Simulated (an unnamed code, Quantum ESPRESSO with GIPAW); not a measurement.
**NaBH4: from the crystal structure to its NMR spectrum**

The task is to compute NMR shifts of NaBH4 site by site and to simulate its spectra.

Main program and level: Quantum ESPRESSO with GIPAW 8.0dev (patched build); DFT, PBEsol, plane-wave PAW (pslibrary 1.0.0 recipes), scalar-relativistic, GIPAW; a patched development version of the program.

## 1. The starting structure

It takes space group P-42_1c (No. 114, tetragonal). The conventional cell has a = 4.276 Å, b = 4.276 Å, c = 5.799 Å, α = 90.00°, β = 90.00°, γ = 90.00°. Na has 12 H at 2.42 to 2.54 Å and 6 B at 2.90 to 3.02 Å nearest. Nearest to B lie 4 H at 1.23 Å and 6 Na at 2.90 to 3.02 Å. H has 1 B at 1.23 Å and 4 H at 2.00 to 2.26 Å and 3 Na at 2.42 to 2.54 Å nearest. Farther neighbours are not listed.

The cell is a computed entry of the Materials Project; it need not be the form that is stable at ambient conditions.

This structure had its atoms relaxed beforehand (DFT, PBEsol, plane-wave PAW, default files (PAW set soft_2), scalar-relativistic, the unnamed code), starting from the database entry, since shieldings follow bond lengths closely.

## 2. The SCF step

First the ground state. The response equations take the occupied wavefunctions as exact, so conv_thr is set much tighter than for an energy. No empty states are asked for: the response is solved without them. The mesh has a spacing of 0.37 Å⁻¹ at most. The PAW files were made with ld1.x from the pslibrary 1.0.0 recipes, with GIPAW reconstruction switched on.

Input file run_scf.py:

```python
from ase import Atoms
from ase.calculators.espresso import Espresso, EspressoProfile

atoms = Atoms(
    ['Na', 'Na', 'B', 'B', 'H', 'H', 'H', 'H', 'H', 'H', 'H', 'H'],
    cell=[
        [4.27632389, 0.00000000, 0.00000000],
        [0.00000000, 4.27632389, 0.00000000],
        [0.00000000, 0.00000000, 5.79882743],
    ],
    scaled_positions=[
        [-0.00000000, -0.00000000, 0.00000000],
        [0.50000000, 0.50000000, 0.50000000],
        [-0.00000000, -0.00000000, 0.50000000],
        [0.50000000, 0.50000000, 0.00000000],
        [0.50509517, 0.73568820, 0.12144990],
        [0.73568820, 0.49490483, 0.87855010],
        [0.76431180, 0.99490483, 0.62144990],
        [0.26431180, 0.50509517, 0.87855010],
        [0.49490483, 0.26431180, 0.12144990],
        [0.23568820, 0.00509517, 0.62144990],
        [0.00509517, 0.76431180, 0.37855010],
        [0.99490483, 0.23568820, 0.37855010],
    ],
    pbc=True,
)
atoms.calc = Espresso(
    profile=EspressoProfile(command='mpirun -np 4 pw.x -nk 4', pseudo_dir='./'),
    pseudopotentials={
        'Na': 'Na.pbesol-spn-kjpaw_psl.1.0.0-gipaw.UPF',
        'B': 'B.pbesol-n-kjpaw_psl.1.0.0-gipaw.UPF',
        'H': 'H.pbesol-kjpaw_psl.1.0.0-gipaw.UPF',
    },
    input_data={
        'control': {'calculation': 'scf', 'prefix': 'x', 'outdir': './tmp/'},
        'system': {'ecutwfc': 75, 'ecutrho': 450, 'nbnd': 16},
        'electrons': {'conv_thr': 1.0e-10, 'mixing_beta': 0.7, 'electron_maxstep': 100},
    },
    kpts=(4, 4, 3),
    koffset=(1, 1, 1),
)
print('energy', atoms.get_potential_energy(), 'eV')
```

ASE writes espresso.pwi from it and starts pw.x, whose log goes to espresso.pwo.

Input file espresso.pwi:

```
&CONTROL
   calculation      = 'scf'
   outdir           = './tmp/'
   prefix           = 'x'
   pseudo_dir       = './'
/
&SYSTEM
   nbnd             = 16
   ecutwfc          = 75
   ecutrho          = 450
   ntyp             = 3
   nat              = 12
   ibrav            = 0
/
&ELECTRONS
   electron_maxstep = 100
   conv_thr         = 1e-10
   mixing_beta      = 0.7
/
&IONS
/
&CELL
/
&FCP
/
&RISM
/
ATOMIC_SPECIES
Na 22.98976928 Na.pbesol-spn-kjpaw_psl.1.0.0-gipaw.UPF
B 10.81 B.pbesol-n-kjpaw_psl.1.0.0-gipaw.UPF
H 1.008 H.pbesol-kjpaw_psl.1.0.0-gipaw.UPF

K_POINTS automatic
4 4 3  1 1 1

CELL_PARAMETERS angstrom
4.27632389000000 0.00000000000000 0.00000000000000
0.00000000000000 4.27632389000000 0.00000000000000
0.00000000000000 0.00000000000000 5.79882743000000

ATOMIC_POSITIONS angstrom
Na 0.0000000000 0.0000000000 0.0000000000  
Na 2.1381619450 2.1381619450 2.8994137150  
B 0.0000000000 0.0000000000 2.8994137150  
B 2.1381619450 2.1381619450 0.0000000000  
H 2.1599505422 3.1460410253 0.7042670115  
H 3.1460410253 2.1163733478 5.0945604185  
H 3.2684448097 4.2545352928 3.6036807265  
H 1.1302828647 2.1599505422 5.0945604185  
H 2.1163733478 1.1302828647 0.7042670115  
H 1.0078790803 0.0217885972 3.6036807265  
H 0.0217885972 3.2684448097 2.1951467035  
H 4.2545352928 1.0078790803 2.1951467035
```

Started as:

```console
$ python run_scf.py
```

The log of the run:

```text
Warning: card &CELL ignored
Warning: card &FCP ignored
Warning: card &RISM ignored

     using ibrav=0 with symmetry is DISCOURAGED, use correct ibrav instead

     bravais-lattice index     =            0
     lattice parameter (alat)  =       8.0811  a.u.
     unit-cell volume          =     715.6126 (a.u.)^3
     number of atoms/cell      =           12
     number of atomic types    =            3
     number of electrons       =        32.00
     number of Kohn-Sham states=           16
     kinetic-energy cutoff     =      75.0000  Ry
     charge density cutoff     =     450.0000  Ry
     scf convergence threshold =      1.0E-10
     mixing beta               =       0.7000
     number of iterations used =            8  plain     mixing
     Exchange-correlation= SLA-PW-PSX-PSC
                           (   1   4  10   8   0   0   0)
[...]
Na                9.00    22.98977     Na( 1.00)
     B                 3.00    10.81000     B ( 1.00)
     H                 1.00     1.00800     H ( 1.00)

      8 Sym. Ops. (no inversion) found ( 4 have fractional translation)
[...]
number of k points=     6
[...]
Dense  grid:   115281 G-vectors     FFT dimensions: (  60,  60,  80)

     Smooth grid:    62881 G-vectors     FFT dimensions: (  48,  48,  64)

     Initial potential from superposition of free atoms

     starting charge      31.9865, renormalised to      32.0000
     Starting wfcs are   26 randomized atomic wfcs

     Self-consistent Calculation

     iteration #  1     ecut=    75.00 Ry     beta= 0.70
     Davidson diagonalization with overlap
     ethr =  1.00E-02,  avg # of iterations =  2.0

     total energy              =    -248.64705596 Ry
     estimated scf accuracy    <       0.80940095 Ry

     iteration #  2     ecut=    75.00 Ry     beta= 0.70
     Davidson diagonalization with overlap
     ethr =  2.53E-03,  avg # of iterations =  2.0

     total energy              =    -248.79565060 Ry
     estimated scf accuracy    <       0.06045755 Ry

     iteration #  3     ecut=    75.00 Ry     beta= 0.70
     Davidson diagonalization with overlap
     ethr =  1.89E-04,  avg # of iterations =  3.7

     total energy              =    -248.80713573 Ry
     estimated scf accuracy    <       0.00380739 Ry

[...]
total energy              =    -248.80898575 Ry
[...]
iteration # 17     ecut=    75.00 Ry     beta= 0.70
     Davidson diagonalization with overlap
     ethr =  6.85E-13,  avg # of iterations =  5.0

     total energy              =    -248.80898575 Ry
     estimated scf accuracy    <          2.2E-10 Ry

     iteration # 18     ecut=    75.00 Ry     beta= 0.70
     Davidson diagonalization with overlap
     ethr =  6.85E-13,  avg # of iterations =  2.2

     End of self-consistent calculation
     [one-electron energies left out]

!    total energy              =    -248.80898575 Ry
     total all-electron energy =      -756.582567 Ry
     estimated scf accuracy    <          1.1E-11 Ry

     The total energy is the sum of the following terms:
     one-electron contribution =    -164.73227214 Ry
     hartree contribution      =      91.10959501 Ry
     xc contribution           =     -40.25794536 Ry
     ewald contribution        =     -96.46340266 Ry
     one-center paw contrib.   =     -38.46496061 Ry

     convergence has been achieved in  18 iterations
[...]
JOB DONE.
```

The job ended after 15 s (4 MPI ranks of Intel Xeon Platinum 8488C (Sapphire Rapids), shared host; peak memory 0.6 GiB).

It converged in 18 cycles to an estimated accuracy of 1e-11 Ry, on 6 irreducible k-points.

## 3. Shieldings

A uniform field breaks periodicity, so gipaw.x applies it as a wave of small q and takes the limit. It solves for the first-order states, builds the induced current and gets the field at each nucleus by Biot–Savart; the PAW spheres add what the smooth waves miss near the nuclei. pawproj makes the reconstruction use the PAW data sets' own projectors.

Input file nmr.in:

```
&inputgipaw
  job = 'nmr'
  prefix = 'x'
  tmp_dir = './tmp/'
  restart_mode = 'from_scratch'
  verbosity = 'low'
  q_gipaw = 0.01
  spline_ps = .true.
  conv_threshold = 1.0d-14
  use_nmr_macroscopic_shape = .false.
  pawproj(1) = .true.
  pawproj(2) = .true.
  pawproj(3) = .true.
/
```

Started as:

```console
$ mpirun -np 4 gipaw.x -in nmr.in > nmr.out
```

The log of the run:

```text
[banner, memory and clock lines left out]
[a note of our patched build left out]

     Parallelizing q-star over 1 images

     IMPORTANT: XC functional enforced from input :
     Exchange-correlation= PBESOL
                           (   1   4  10   8   0   0   0)
     Any further DFT definition will be discarded
     Please, verify this is what you really want

[...]
projs nearly linearly dependent: l=0  n1,n2= 1, 2  s=  0.99970544
[...]
alpha_pv=     97.6125 eV

     spline_ps is .false., expect some extrapolation errors

     q-space interpolation up to    90.00 Rydberg

     GIPAW job: nmr
     NMR macroscopic correction: no
[...]
Computing the magnetic susceptibility     isolve=0    ethr=  0.1000E-13
     Starting from scratch
     k-point #    1 of     6      pool #  1    cpu time:       1.3
[...]
End of magnetic susceptibility calculation

     f-sum rule (1st term):
           -26.5121          0.0000          0.0000
             0.0000        -26.5121          0.0000
             0.0000          0.0000        -26.5301

     f-sum rule (2nd term):
            -0.7656          0.0000          0.0000
             0.0000         -0.7656          0.0000
             0.0000          0.0000         -0.7703

     f-sum rule (should be   -27.2971):
           -27.2776          0.0000          0.0000
             0.0000        -27.2776          0.0000
             0.0000          0.0000        -27.3005

[... susceptibilities left out ...]
     Contributions to the NMR chemical shifts: -------------------------------

     Macroscopic shape contribution in ppm:                    0.00
             0.0000          0.0000          0.0000
             0.0000          0.0000          0.0000
             0.0000          0.0000          0.0000

     Core contribution in ppm:

     Atom  1  Na  pos: (  0.000000  0.000000  0.000000)  core sigma:         376.66
     Atom  2  Na  pos: (  0.500000  0.500000  0.678015)  core sigma:         376.66
     Atom  3  B   pos: (  0.000000  0.000000  0.678015)  core sigma:         164.77
     Atom  4  B   pos: (  0.500000  0.500000  0.000000)  core sigma:         164.77
     Atom  5  H   pos: (  0.505095  0.735688  0.164690)  core sigma:           0.00
     Atom  6  H   pos: (  0.735688  0.494905  1.191341)  core sigma:           0.00
     Atom  7  H   pos: (  0.764312  0.994905  0.842705)  core sigma:           0.00
     Atom  8  H   pos: (  0.264312  0.505095  1.191341)  core sigma:           0.00
     Atom  9  H   pos: (  0.494905  0.264312  0.164690)  core sigma:           0.00
     Atom 10  H   pos: (  0.235688  0.005095  0.842705)  core sigma:           0.00
     Atom 11  H   pos: (  0.005095  0.764312  0.513326)  core sigma:           0.00
     Atom 12  H   pos: (  0.994905  0.235688  0.513326)  core sigma:           0.00

     Bare contribution in ppm:

     Atom  1  Na  pos: (  0.000000  0.000000  0.000000)  bare sigma:         127.79
[...]
Atom  2  Na  pos: (  0.500000  0.500000  0.678015)  bare sigma:         127.79
[...]
Atom  3  B   pos: (  0.000000  0.000000  0.678015)  bare sigma:          -7.96
[...]
Atom  4  B   pos: (  0.500000  0.500000  0.000000)  bare sigma:          -7.96
[...]
Atom  5  H   pos: (  0.505095  0.735688  0.164690)  bare sigma:          22.73
[...]
Atom  6  H   pos: (  0.735688  0.494905  1.191341)  bare sigma:          22.73
[...]
Atom  7  H   pos: (  0.764312  0.994905  0.842705)  bare sigma:          22.73
[...]
Atom  8  H   pos: (  0.264312  0.505095  1.191341)  bare sigma:          22.73
[...]
Atom  9  H   pos: (  0.494905  0.264312  0.164690)  bare sigma:          22.73
[...]
Atom 10  H   pos: (  0.235688  0.005095  0.842705)  bare sigma:          22.73
[...]
Atom 11  H   pos: (  0.005095  0.764312  0.513326)  bare sigma:          22.73
[...]
Atom 12  H   pos: (  0.994905  0.235688  0.513326)  bare sigma:          22.73
[...]
Diamagnetic contribution in ppm:

     Atom  1  Na  pos: (  0.000000  0.000000  0.000000)  dia sigma:         108.17
[...]
Atom  2  Na  pos: (  0.500000  0.500000  0.678015)  dia sigma:         108.17
[...]
Atom  3  B   pos: (  0.000000  0.000000  0.678015)  dia sigma:           3.30
[...]
Atom  4  B   pos: (  0.500000  0.500000  0.000000)  dia sigma:           3.30
[...]
Atom  5  H   pos: (  0.505095  0.735688  0.164690)  dia sigma:           1.05
[...]
Atom  6  H   pos: (  0.735688  0.494905  1.191341)  dia sigma:           1.05
[...]
Atom  7  H   pos: (  0.764312  0.994905  0.842705)  dia sigma:           1.05
[...]
Atom  8  H   pos: (  0.264312  0.505095  1.191341)  dia sigma:           1.05
[...]
Atom  9  H   pos: (  0.494905  0.264312  0.164690)  dia sigma:           1.05
[...]
Atom 10  H   pos: (  0.235688  0.005095  0.842705)  dia sigma:           1.05
[...]
Atom 11  H   pos: (  0.005095  0.764312  0.513326)  dia sigma:           1.05
[...]
Atom 12  H   pos: (  0.994905  0.235688  0.513326)  dia sigma:           1.05
[...]
Paramagnetic contribution in ppm:

     Atom  1  Na  pos: (  0.000000  0.000000  0.000000)  para sigma:         603.19
[...]
Atom  2  Na  pos: (  0.500000  0.500000  0.678015)  para sigma:         603.19
[...]
Atom  3  B   pos: (  0.000000  0.000000  0.678015)  para sigma:         -21.45
[...]
Atom  4  B   pos: (  0.500000  0.500000  0.000000)  para sigma:         -21.45
[...]
Atom  5  H   pos: (  0.505095  0.735688  0.164690)  para sigma:           0.00
[...]
Atom  6  H   pos: (  0.735688  0.494905  1.191341)  para sigma:           0.00
[...]
Atom  7  H   pos: (  0.764312  0.994905  0.842705)  para sigma:           0.00
[...]
Atom  8  H   pos: (  0.264312  0.505095  1.191341)  para sigma:           0.00
[...]
Atom  9  H   pos: (  0.494905  0.264312  0.164690)  para sigma:           0.00
[...]
Atom 10  H   pos: (  0.235688  0.005095  0.842705)  para sigma:           0.00
[...]
Atom 11  H   pos: (  0.005095  0.764312  0.513326)  para sigma:           0.00
[...]
Atom 12  H   pos: (  0.994905  0.235688  0.513326)  para sigma:           0.00
[...]
Paramagnetic US occ-occ contribution in ppm:

     Atom  1  Na  pos: (  0.000000  0.000000  0.000000)  para_oo sigma:          -1.75
[...]
Atom  2  Na  pos: (  0.500000  0.500000  0.678015)  para_oo sigma:          -1.75
[...]
Atom  3  B   pos: (  0.000000  0.000000  0.678015)  para_oo sigma:          -0.02
[...]
Atom  4  B   pos: (  0.500000  0.500000  0.000000)  para_oo sigma:          -0.02
[...]
Atom  5  H   pos: (  0.505095  0.735688  0.164690)  para_oo sigma:           0.00
[...]
Atom  6  H   pos: (  0.735688  0.494905  1.191341)  para_oo sigma:           0.00
[...]
Atom  7  H   pos: (  0.764312  0.994905  0.842705)  para_oo sigma:           0.00
[...]
Atom  8  H   pos: (  0.264312  0.505095  1.191341)  para_oo sigma:           0.00
[...]
Atom  9  H   pos: (  0.494905  0.264312  0.164690)  para_oo sigma:           0.00
[...]
Atom 10  H   pos: (  0.235688  0.005095  0.842705)  para_oo sigma:           0.00
[...]
Atom 11  H   pos: (  0.005095  0.764312  0.513326)  para_oo sigma:           0.00
[...]
Atom 12  H   pos: (  0.994905  0.235688  0.513326)  para_oo sigma:           0.00
[...]
Paramagnetic US L_R Q_R contribution in ppm:

     Atom  1  Na  pos: (  0.000000  0.000000  0.000000)  para_lq sigma:        -659.03
[...]
Atom  2  Na  pos: (  0.500000  0.500000  0.678015)  para_lq sigma:        -659.03
[...]
Atom  3  B   pos: (  0.000000  0.000000  0.678015)  para_lq sigma:          -2.86
[...]
Atom  4  B   pos: (  0.500000  0.500000  0.000000)  para_lq sigma:          -2.86
[...]
Atom  5  H   pos: (  0.505095  0.735688  0.164690)  para_lq sigma:           0.00
[...]
Atom  6  H   pos: (  0.735688  0.494905  1.191341)  para_lq sigma:           0.00
[...]
Atom  7  H   pos: (  0.764312  0.994905  0.842705)  para_lq sigma:           0.00
[...]
Atom  8  H   pos: (  0.264312  0.505095  1.191341)  para_lq sigma:           0.00
[...]
Atom  9  H   pos: (  0.494905  0.264312  0.164690)  para_lq sigma:           0.00
[...]
Atom 10  H   pos: (  0.235688  0.005095  0.842705)  para_lq sigma:           0.00
[...]
Atom 11  H   pos: (  0.005095  0.764312  0.513326)  para_lq sigma:           0.00
[...]
Atom 12  H   pos: (  0.994905  0.235688  0.513326)  para_lq sigma:           0.00
[...]
Total NMR chemical shifts in ppm: ---------------------------------------
     (adopting the Simpson convention for anisotropy and asymmetry)-----------

     Atom  1  Na  pos: (  0.000000  0.000000  0.000000)  Total sigma:         555.04
           550.3084         -0.0152          0.0000
             0.0152        550.3084          0.0000
            -0.0000          0.0000        564.4952

     Na      1    anisotropy:     14.19    eta:    0.0000
[...]
Atom  2  Na  pos: (  0.500000  0.500000  0.678015)  Total sigma:         555.04
[... its tensor is left out ...]
     Atom  3  B   pos: (  0.000000  0.000000  0.678015)  Total sigma:         135.78
           135.8966          0.0273         -0.0000
            -0.0273        135.8966         -0.0000
            -0.0000         -0.0000        135.5329

     B       3    anisotropy:     -0.36    eta:    0.0000
[...]
Atom  4  B   pos: (  0.500000  0.500000  0.000000)  Total sigma:         135.78
[... its tensor is left out ...]
     Atom  5  H   pos: (  0.505095  0.735688  0.164690)  Total sigma:          23.78
            23.1873          0.0355          0.0248
             0.0524         24.6219          0.5664
             0.0053          1.1465         23.5227

     H       5    anisotropy:      1.97    eta:    0.1009
[...]
Atom  6  H   pos: (  0.735688  0.494905  1.191341)  Total sigma:          23.78
[... its tensor is left out ...]
     Atom  7  H   pos: (  0.764312  0.994905  0.842705)  Total sigma:          23.78
[... its tensor is left out ...]
     Atom  8  H   pos: (  0.264312  0.505095  1.191341)  Total sigma:          23.78
[... its tensor is left out ...]
     Atom  9  H   pos: (  0.494905  0.264312  0.164690)  Total sigma:          23.78
[... its tensor is left out ...]
     Atom 10  H   pos: (  0.235688  0.005095  0.842705)  Total sigma:          23.78
[... its tensor is left out ...]
     Atom 11  H   pos: (  0.005095  0.764312  0.513326)  Total sigma:          23.78
[... its tensor is left out ...]
     Atom 12  H   pos: (  0.994905  0.235688  0.513326)  Total sigma:          23.78
[... its tensor is left out ...]
```

Elapsed: 75 s, on 4 MPI ranks; peak memory 0.46 GiB; 5 min of CPU time.

The f-sum rule is met to 0.020 of 27.3 (0.07 %). Converged shieldings require that this miss be small, but a small miss does not prove them.

From the symmetric part of each tensor, with principal values σ11 ≤ σ22 ≤ σ33: σ_iso is their mean, the span is σ33 − σ11 and the skew 3(σ_iso − σ22)/span. (gipaw.x prints an anisotropy in another convention.)

| site | atom no. | atoms in cell | σ_iso (ppm) | span (ppm) | skew |
| --- | --- | --- | --- | --- | --- |
| Na | 1 | 2 | 555.0 | 14.2 | 1.00 |
| B | 3 | 2 | 135.8 | 0.4 | -1.00 |
| H | 5 | 8 | 23.78 | 2.04 | 0.87 |

The macroscopic shape term is switched off. For a spherical sample the valence susceptibility of this run would add about 6 ppm to every site, a rough estimate, since the susceptibility converges slowly and lacks part of the PAW terms. Differences within the crystal don't depend on it, but shieldings of different compounds can't be compared to better than a few ppm without it.

An axis of order three or more runs through Na and B, so two principal values coincide and the skew is ±1. In this run the largest span is that of Na (site symmetry -4), with principal values 550.3, 550.3 and 564.5 ppm.

How the isotropic values are made up (ppm). The core part is that of the free atom's core; bare is the current of the smooth valence states; the last two are what the PAW spheres add to the diamagnetic and the paramagnetic current:

| site | core | bare | reconstruction, dia | reconstruction, para |
| --- | --- | --- | --- | --- |
| Na | 376.7 | 127.8 | 108.2 | -57.6 |
| B | 164.8 | -8.0 | 3.3 | -24.3 |
| H | 0.0 | 22.7 | 1.0 | 0.0 |

(Continued in part 2 of 2.)

[Banner, clock, file and message-heading lines were taken out of the pw.x and gipaw.x logs.]

[Logs are printed without paths, hosts, clocks, repeated set-up lines and the standing remarks that a program may print on its own settings, such as how far it seeks lower states.]

[Hosts, paths, dates, database ids (printed as entryN), source tags and the programs' standing remarks are cut or masked in the printed files.]

[Where no reference line passes its bar on scatter, no shift is given, so a measured shift of this compound may stand uncompared.]
